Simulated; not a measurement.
# Magnetic state of CrTe4Au from several starts, part 2 of 2

Does CrTe4Au prefer parallel or opposed moments?

Plane-wave spin-polarised DFT; first run at PBEsol with U = 3.5 eV on Cr d; each input names its own settings.

So far, largest site moment (μB): step 2 (run 1 (ferro +)) 3.51; step 3 (order 2, typed as antiferro q=(0,1/2,0) +−) 3.52.

## Step 4: Order 3, typed as antiferro q=(1/2,1/2,0) +−

Level of this step: PBEsol with U = 3.5 eV on Cr d; plane-wave spin-polarised DFT, collinear, default PAW files, self-consistent single point.

A self-consistent run from these starting moments shows which magnetic state they lead to.

The shells start from the occupation matrices of the lowest run so far, in the hope that the orders share one orbital state.

The cell is doubled to 12 atoms to hold this order.

This run holds the same structure in another cell (a 5.608 → 11.216 Å, b 8.083 → 6.913 Å, α 90.0 → 90.9°, γ 90.0 → 35.8°).

input.yaml

```yaml
crystal:
  lattice:
    - [11.2157983468, 0.0, 0.0]
    - [5.6078991734, 4.04164281, 0.0]
    - [-0.1448778543, 0.0, 7.5716833563]
  atoms:
    - { symbol: Cr, position: [0.75, 0.5, 0.5], spin: 3.0 }
    - { symbol: Cr, position: [0.25, 0.5, 0.5], spin: -3.0 }
    - { symbol: Te, position: [0.142572345, 0.5, 0.16999537] }
    - { symbol: Te, position: [0.642572345, 0.5, 0.16999537] }
    - { symbol: Te, position: [0.351342635, 0.0, 0.61605974] }
    - { symbol: Te, position: [0.851342635, 0.0, 0.61605974] }
    - { symbol: Te, position: [0.857427655, 0.5, 0.83000463] }
    - { symbol: Te, position: [0.357427655, 0.5, 0.83000463] }
    - { symbol: Te, position: [0.148657365, 0.0, 0.38394026] }
    - { symbol: Te, position: [0.648657365, 0.0, 0.38394026] }
    - { symbol: Au, position: [0.0, 0.0, 0.0] }
    - { symbol: Au, position: [0.5, 0.0, 0.0] }
magnetization:
  spin_polarized: true
kpoints:
  mp_grid: { grid: [4, 8, 4] }
hamiltonian:
  xc: pbesol
  hubbard:
    occupation_matrices:
      a0_more:
        matrix:
          - [0.8128, 0.1367, 0.0, -0.0251, 0.0]
          - [0.1367, 0.8722, 0.0, 0.0278, 0.0]
          - [0.0, 0.0, 0.9404, 0.0, -0.0905]
          - [-0.0251, 0.0278, 0.0, 0.9818, 0.0]
          - [0.0, 0.0, -0.0905, 0.0, 0.7639]
      a0_less:
        matrix:
          - [0.1357, -0.0791, 0.0, 0.0171, 0.0]
          - [-0.0791, 0.1049, 0.0, -0.01, 0.0]
          - [0.0, 0.0, 0.0531, 0.0, 0.052]
          - [0.0171, -0.01, 0.0, 0.035, 0.0]
          - [0.0, 0.0, 0.052, 0.0, 0.1637]
    sites:
      - { site: 0, l: d, u_eff: 3.5, starting_ns: [{ spin: up, occupation_matrix: a0_more }, { spin: down, occupation_matrix: a0_less }] }
      - { site: 1, l: d, u_eff: 3.5, starting_ns: [{ spin: up, occupation_matrix: a0_less }, { spin: down, occupation_matrix: a0_more }] }
scf:
  occupations: { method: fermi_dirac, width: 0.05 }
  lower_state_search: "off"
checkpoint:
  write: ground.run
  compress: false
  write_wavefunctions: false
  write_every: 100000
```

The run is started by

```console
$ dft run input.yaml --threads 4 --pin off --max-ram 15360MiB --backend cpu --events-out ev --progress --plain --runs-dir out
```

Numbers of over 12 decimals in the logs are rounded to 6 here.

What it wrote:

```text
[...]
Crystal: 12 atoms, lattice volume = 343.226 Å³
Basis set: ecut = 420 eV, 6745 PW (Γ)
Bands: 120, of which v1, the nominal top of the filled ones, is band 97 counted from 1 (96 counted from 0)
Symmetry: 4 space group operations
[...]
k-points: 46 of 128
[...]
Starting moments: Σ|m| = 6 μB on 2 of 12 sites
[...]
Free energy (F): -87921.977455 eV
[...]
Internal energy: -87921.961593 eV  (E = F + TS)
E sigma→0 (E₀):  -87921.969524 eV
Entropy (-TS):   -0.015861 eV (-1.322 meV/atom)
Fermi energy:    9.867057 eV
[...]
--- Specified on-site occupations, and those of the state reported ---
  electrons in the specified blocks: 9.7270 specified, 9.7287 found
[...]
Occupation matrices written to <dir>
[key lines of the parts left out:]
SCF converged after 17 iterations
Magnetization: 0.0000 μB (97.0000 up, 97.0000 down)
```

Elapsed: 1.7 min, on 4 threads of Arm Neoverse V2, shared host; peak memory 3.3 GiB; 6.5 min of CPU time.

Site moment by atom:

```csv
atom,site moment (μB)
Cr1,3.50
Cr2,-3.50
Te3,0.08
Te4,-0.08
Te5,0.00
Te6,0.00
Te7,-0.08
Te8,0.08
Te9,0.00
Te10,0.00
Au11,0.00
Au12,0.00
```

The run ends antiferromagnetic, with moments up to 3.50 μB, 3.95 meV an atom above the first run in free energy.

## Step 5: Order 4, typed as antiferro q=(1/2,0,0) +−

The shells start from the occupation matrices of the lowest run so far, in the hope that the orders share one orbital state.

This order needs a doubled cell of 12 atoms.

This run holds the same structure in another cell (b 6.913 → 4.042 Å, α 90.9 → 90.0°, γ 35.8 → 90.0°).

input.yaml, the sections that differ from step 4:

```yaml
crystal:
  lattice:
    - [11.2157983468, 0.0, 0.0]
    - [0.0, 4.04164281, 0.0]
    - [-0.1448778543, 0.0, 7.5716833563]
  atoms:
    - { symbol: Cr, position: [0.0, 0.5, 0.5], spin: 3.0 }
    - { symbol: Cr, position: [0.5, 0.5, 0.5], spin: -3.0 }
    - { symbol: Te, position: [0.392572345, 0.5, 0.16999537] }
    - { symbol: Te, position: [0.892572345, 0.5, 0.16999537] }
    - { symbol: Te, position: [0.351342635, 0.0, 0.61605974] }
    - { symbol: Te, position: [0.851342635, 0.0, 0.61605974] }
    - { symbol: Te, position: [0.107427655, 0.5, 0.83000463] }
    - { symbol: Te, position: [0.607427655, 0.5, 0.83000463] }
    - { symbol: Te, position: [0.148657365, 0.0, 0.38394026] }
    - { symbol: Te, position: [0.648657365, 0.0, 0.38394026] }
    - { symbol: Au, position: [0.0, 0.0, 0.0] }
    - { symbol: Au, position: [0.5, 0.0, 0.0] }
kpoints:
  mp_grid: { grid: [3, 8, 4] }
# magnetization, hamiltonian, scf, checkpoint: as in step 4
```

What it wrote:

```text
[...]
Crystal: 12 atoms, lattice volume = 343.226 Å³
Basis set: ecut = 420 eV, 6747 PW (Γ)
Bands: 120, of which v1, the nominal top of the filled ones, is band 97 counted from 1 (96 counted from 0)
Symmetry: 4 space group operations
[...]
k-points: 35 of 96
[...]
Starting moments: Σ|m| = 6 μB on 2 of 12 sites
[...]
Free energy (F): -87922.142615 eV
[...]
Internal energy: -87922.122190 eV  (E = F + TS)
E sigma→0 (E₀):  -87922.132402 eV
Entropy (-TS):   -0.020425 eV (-1.702 meV/atom)
Fermi energy:    9.902583 eV
[...]
--- Specified on-site occupations, and those of the state reported ---
  electrons in the specified blocks: 9.7270 specified, 9.7357 found
[...]
Occupation matrices written to <dir>
[key lines of the parts left out:]
SCF converged after 18 iterations
Magnetization: 0.0000 μB (97.0000 up, 97.0000 down)
```

It took 72 s on 4 threads; peak memory 2.8 GiB; 4.8 min of CPU time.

The run ends antiferromagnetic, with moments up to 3.55 μB, 9.81 meV an atom below the first run in free energy.

## Step 6: Order 5, typed as antiferro q=(0,1/2,0) +−

The same order again, its shells started from the orbital state of the lowest run.

input.yaml

```yaml
crystal:
  lattice:
    - [5.6078991734, 0.0, 0.0]
    - [0.0, 8.08328562, 0.0]
    - [-0.1448778543, 0.0, 7.5716833563]
  atoms:
    - { symbol: Cr, position: [0.0, 0.25, 0.5], spin: 3.0 }
    - { symbol: Cr, position: [0.0, 0.75, 0.5], spin: -3.0 }
    - { symbol: Te, position: [0.78514469, 0.25, 0.16999537] }
    - { symbol: Te, position: [0.78514469, 0.75, 0.16999537] }
    - { symbol: Te, position: [0.70268527, 0.0, 0.61605974] }
    - { symbol: Te, position: [0.70268527, 0.5, 0.61605974] }
    - { symbol: Te, position: [0.21485531, 0.25, 0.83000463] }
    - { symbol: Te, position: [0.21485531, 0.75, 0.83000463] }
    - { symbol: Te, position: [0.29731473, 0.0, 0.38394026] }
    - { symbol: Te, position: [0.29731473, 0.5, 0.38394026] }
    - { symbol: Au, position: [0.0, 0.0, 0.0] }
    - { symbol: Au, position: [0.0, 0.5, 0.0] }
magnetization:
  spin_polarized: true
kpoints:
  mp_grid: { grid: [6, 4, 4] }
hamiltonian:
  xc: pbesol
  hubbard:
    occupation_matrices:
      a0_more:
        matrix:
          - [0.8266, 0.1313, 0.0, -0.0202, 0.0]
          - [0.1313, 0.8735, 0.0, 0.0235, 0.0]
          - [0.0, 0.0, 0.9415, 0.0, -0.0874]
          - [-0.0202, 0.0235, 0.0, 0.9801, 0.0]
          - [0.0, 0.0, -0.0874, 0.0, 0.767]
      a0_less:
        matrix:
          - [0.1277, -0.0736, 0.0, 0.019, 0.0]
          - [-0.0736, 0.0967, 0.0, -0.0075, 0.0]
          - [0.0, 0.0, 0.0541, 0.0, 0.053]
          - [0.019, -0.0075, 0.0, 0.0392, 0.0]
          - [0.0, 0.0, 0.053, 0.0, 0.1615]
    sites:
      - { site: 0, l: d, u_eff: 3.5, starting_ns: [{ spin: up, occupation_matrix: a0_more }, { spin: down, occupation_matrix: a0_less }] }
      - { site: 1, l: d, u_eff: 3.5, starting_ns: [{ spin: up, occupation_matrix: a0_less }, { spin: down, occupation_matrix: a0_more }] }
scf:
  occupations: { method: fermi_dirac, width: 0.05 }
  lower_state_search: "off"
checkpoint:
  write: ground.run
  compress: false
  write_wavefunctions: false
  write_every: 100000
```

What it wrote:

```text
[...]
Crystal: 12 atoms, lattice volume = 343.226 Å³
Basis set: ecut = 420 eV, 6751 PW (Γ)
Bands: 120, of which v1, the nominal top of the filled ones, is band 97 counted from 1 (96 counted from 0)
Symmetry: 4 space group operations
[...]
k-points: 42 of 96
[...]
Starting moments: Σ|m| = 6 μB on 2 of 12 sites
[...]
Free energy (F): -87922.040893 eV
[...]
Internal energy: -87922.023492 eV  (E = F + TS)
E sigma→0 (E₀):  -87922.032193 eV
Entropy (-TS):   -0.017401 eV (-1.450 meV/atom)
Fermi energy:    9.912057 eV
[...]
--- Specified on-site occupations, and those of the state reported ---
  electrons in the specified blocks: 9.7358 specified, 9.7271 found
[...]
Occupation matrices written to <dir>
[key lines of the parts left out:]
SCF converged after 17 iterations
Magnetization: 0.0000 μB (97.0000 up, 97.0000 down)
```

The job ended after 52 s (4 threads; peak memory 3.1 GiB).

The run ends antiferromagnetic, with moments up to 3.52 μB, 1.33 meV an atom below the first run in free energy.

It ends on the same state as the earlier run of this order.

## Step 7: Order 6, typed as ferro +

The same order again, its shells started from the orbital state of the lowest run.

input.yaml

```yaml
crystal:
  lattice:
    - [5.6078991734, 0.0, 0.0]
    - [0.0, 4.04164281, 0.0]
    - [-0.1448778543, 0.0, 7.5716833563]
  atoms:
    - { symbol: Cr, position: [0.0, 0.5, 0.5], spin: 3.0 }
    - { symbol: Te, position: [0.78514469, 0.5, 0.16999537] }
    - { symbol: Te, position: [0.70268527, 0.0, 0.61605974] }
    - { symbol: Te, position: [0.21485531, 0.5, 0.83000463] }
    - { symbol: Te, position: [0.29731473, 0.0, 0.38394026] }
    - { symbol: Au, position: [0.0, 0.0, 0.0] }
magnetization:
  spin_polarized: true
kpoints:
  mp_grid: { grid: [6, 8, 4] }
hamiltonian:
  xc: pbesol
  hubbard:
    occupation_matrices:
      a0_more:
        matrix:
          - [0.8266, 0.1313, 0.0, -0.0202, 0.0]
          - [0.1313, 0.8735, 0.0, 0.0235, 0.0]
          - [0.0, 0.0, 0.9415, 0.0, -0.0874]
          - [-0.0202, 0.0235, 0.0, 0.9801, 0.0]
          - [0.0, 0.0, -0.0874, 0.0, 0.767]
      a0_less:
        matrix:
          - [0.1277, -0.0736, 0.0, 0.019, 0.0]
          - [-0.0736, 0.0967, 0.0, -0.0075, 0.0]
          - [0.0, 0.0, 0.0541, 0.0, 0.053]
          - [0.019, -0.0075, 0.0, 0.0392, 0.0]
          - [0.0, 0.0, 0.053, 0.0, 0.1615]
    sites:
      - { site: 0, l: d, u_eff: 3.5, starting_ns: [{ spin: up, occupation_matrix: a0_more }, { spin: down, occupation_matrix: a0_less }] }
scf:
  occupations: { method: fermi_dirac, width: 0.05 }
  lower_state_search: "off"
checkpoint:
  write: ground.run
  compress: false
  write_wavefunctions: false
  write_every: 100000
```

What it wrote:

```text
[...]
Crystal: 6 atoms, lattice volume = 171.613 Å³
Basis set: ecut = 420 eV, 3389 PW (Γ)
Bands: 60, of which v1, the nominal top of the filled ones, is band 49 counted from 1 (48 counted from 0)
Symmetry: 4 space group operations
[...]
k-points: 70 of 192
[...]
Starting moments: Σ|m| = 3 μB on 1 of 6 sites
[...]
Free energy (F): -43961.012453 eV
[...]
Internal energy: -43961.002006 eV  (E = F + TS)
E sigma→0 (E₀):  -43961.007229 eV
Entropy (-TS):   -0.010448 eV (-1.741 meV/atom)
Fermi energy:    9.844308 eV
[...]
--- Specified on-site occupations, and those of the state reported ---
  electrons in the specified blocks: 4.8679 specified, 4.8693 found
[...]
Occupation matrices written to <dir>
[key lines of the parts left out:]
SCF converged after 18 iterations
Magnetization: 3.0963 μB (50.0481 up, 46.9519 down)
```

Run time: 33 s. Hardware: 4 threads; peak memory 1.4 GiB.

The run ends ferromagnetic, with moments up to 3.51 μB.

It ends on the same state as the earlier run of this order.

## Step 8: Start 7: antiferro q=(1/2,1/2,0) +−

The same order again, its shells started from the orbital state of the lowest run.

input.yaml

```yaml
crystal:
  lattice:
    - [11.2157983468, 0.0, 0.0]
    - [5.6078991734, 4.04164281, 0.0]
    - [-0.1448778543, 0.0, 7.5716833563]
  atoms:
    - { symbol: Cr, position: [0.75, 0.5, 0.5], spin: 3.0 }
    - { symbol: Cr, position: [0.25, 0.5, 0.5], spin: -3.0 }
    - { symbol: Te, position: [0.142572345, 0.5, 0.16999537] }
    - { symbol: Te, position: [0.642572345, 0.5, 0.16999537] }
    - { symbol: Te, position: [0.351342635, 0.0, 0.61605974] }
    - { symbol: Te, position: [0.851342635, 0.0, 0.61605974] }
    - { symbol: Te, position: [0.857427655, 0.5, 0.83000463] }
    - { symbol: Te, position: [0.357427655, 0.5, 0.83000463] }
    - { symbol: Te, position: [0.148657365, 0.0, 0.38394026] }
    - { symbol: Te, position: [0.648657365, 0.0, 0.38394026] }
    - { symbol: Au, position: [0.0, 0.0, 0.0] }
    - { symbol: Au, position: [0.5, 0.0, 0.0] }
magnetization:
  spin_polarized: true
kpoints:
  mp_grid: { grid: [4, 8, 4] }
hamiltonian:
  xc: pbesol
  hubbard:
    occupation_matrices:
      a0_more:
        matrix:
          - [0.8266, 0.1313, 0.0, -0.0202, 0.0]
          - [0.1313, 0.8735, 0.0, 0.0235, 0.0]
          - [0.0, 0.0, 0.9415, 0.0, -0.0874]
          - [-0.0202, 0.0235, 0.0, 0.9801, 0.0]
          - [0.0, 0.0, -0.0874, 0.0, 0.767]
      a0_less:
        matrix:
          - [0.1277, -0.0736, 0.0, 0.019, 0.0]
          - [-0.0736, 0.0967, 0.0, -0.0075, 0.0]
          - [0.0, 0.0, 0.0541, 0.0, 0.053]
          - [0.019, -0.0075, 0.0, 0.0392, 0.0]
          - [0.0, 0.0, 0.053, 0.0, 0.1615]
    sites:
      - { site: 0, l: d, u_eff: 3.5, starting_ns: [{ spin: up, occupation_matrix: a0_more }, { spin: down, occupation_matrix: a0_less }] }
      - { site: 1, l: d, u_eff: 3.5, starting_ns: [{ spin: up, occupation_matrix: a0_less }, { spin: down, occupation_matrix: a0_more }] }
scf:
  occupations: { method: fermi_dirac, width: 0.05 }
  lower_state_search: "off"
checkpoint:
  write: ground.run
  compress: false
  write_wavefunctions: false
  write_every: 100000
```

What it wrote:

```text
[...]
Crystal: 12 atoms, lattice volume = 343.226 Å³
Basis set: ecut = 420 eV, 6745 PW (Γ)
Bands: 120, of which v1, the nominal top of the filled ones, is band 97 counted from 1 (96 counted from 0)
Symmetry: 4 space group operations
[...]
k-points: 46 of 128
[...]
Starting moments: Σ|m| = 6 μB on 2 of 12 sites
[...]
Free energy (F): -87921.977455 eV
[...]
Internal energy: -87921.961594 eV  (E = F + TS)
E sigma→0 (E₀):  -87921.969524 eV
Entropy (-TS):   -0.015861 eV (-1.322 meV/atom)
Fermi energy:    9.867063 eV
[...]
--- Specified on-site occupations, and those of the state reported ---
  electrons in the specified blocks: 9.7358 specified, 9.7287 found
[...]
Occupation matrices written to <dir>
[key lines of the parts left out:]
SCF converged after 18 iterations
Magnetization: -0.0000 μB (97.0000 up, 97.0000 down)
```

Run time: 1.9 min. Hardware: 4 threads; peak memory 3.3 GiB.

The run ends antiferromagnetic, with moments up to 3.50 μB, 3.95 meV an atom above the first run in free energy.

It ends on the same state as the earlier run of this order.

## Step 9: The states side by side

Lowest of the starts tried; no proof of the ground state. Ranking, by row:

```
               typed order        final state  order kept  energy over the lowest (meV an atom)  energy (meV a magnetic atom)  largest moment (μB)  net moment (μB a cell)  atoms
  antiferro q=(1/2,0,0) +-  antiferromagnetic         yes                                     0                             0                3.554                       0     12
  antiferro q=(0,1/2,0) +-  antiferromagnetic         yes                                 8.477                         50.86                3.517                       0     12
                   ferro +      ferromagnetic         yes                                 9.809                         58.85                3.508                   3.096      6
antiferro q=(1/2,1/2,0) +-  antiferromagnetic         yes                                 13.76                         82.58                  3.5                       0     12
```

## Step 10: Check by the couplings

Couplings from a run on the lowest state (constrained moments), the nearest shells, then any above a tenth of the largest J:

```
 pair  distance (Å)  mean J (meV)  range within the shell (meV)
Cr–Cr          4.04          9.60                             0
Cr–Cr          5.61         -2.47                             0
Cr–Cr          6.91         -5.53                             0
Cr–Cr          7.57        0.0929                             0
Cr–Cr          8.08         0.569                             0
Cr–Cr          8.58        -0.747                             0
Cr–Cr          9.34         -1.32                             0
Cr–Cr          9.51        -0.214                             0
```

With E = −Σ J e·e over ordered pairs, summed pair by pair out to 11.22 Å, the orders cost (meV a magnetic atom):

```
               typed order  self-consistent  from the couplings
  antiferro q=(1/2,0,0) +-              0.0                 0.0
  antiferro q=(0,1/2,0) +-             50.9                46.3
                   ferro +             58.9                57.2
antiferro q=(1/2,1/2,0) +-             82.6                75.8
```

## Step 11: Outcome

```json
{"lowest state found": "antiferromagnetic (typed antiferro q=(1/2,0,0) +−)", "largest site moment in that state": "3.55 μB", "net moment a cell in that state": "0 μB", "next state": "antiferromagnetic, 50.9 meV a magnetic atom higher"}
```

Of the runs that finished, the antiferromagnetic state from the start «antiferro q=(1/2,0,0) +−» lies lowest, with moments up to 3.55 μB, 51 meV a magnetic atom below the next, another antiferromagnetic state. The moments on Cr change by no more than 2 % between the orders, so they keep their size. A coupling run on the lowest state with moments reads a negative rotation (-2.8 meV a cell at q = (0.00, 0.00, 0.25) of its cell, a point of a coarse mesh), so another order, collinear or not, may lie lower; for orders in the ranking the self-consistent energies outweigh this reading. The couplings rank the orders as the self-consistent runs do; the largest miss is 6.79 meV, on an order at 82.6 meV.

What this leaves open: The k meshes of the cells are not all equivalent, which blurs small differences. Only free energies at a smearing of 0.05 eV are compared; with states at the Fermi level the differences shift at zero width. Only 4 distinct end states were reached, which is no proof of the ground state: further patterns and wavevectors are not in the ranking. The cell is a computed entry of a database, at its computed volume; whether it is the phase that this substance takes at low temperature was not checked, so the results belong to this structure alone. The program's own search for lower states was off in the run that this rests on. This state has no gap, for one spin at least. Whether the real crystal is a metal was not checked: correlation or a distortion that this level or cell lacks can open a gap in such compounds, and a U can create order in a metal.

[Logs and program files are shortened in this print: banners, set-up blocks, solver, clock and traceback lines can be left out without a mark of their own.]

[Logs are printed without paths, hosts, clocks, repeated set-up lines and the standing remarks that a program may print on its own settings, such as how far it seeks lower states.]

[Hosts, paths, dates, database ids (printed as entryN), source tags and the programs' standing remarks are cut or masked in the printed files.]

[Where a cell is said to come from a database of computed structures, the database is the Materials Project.]
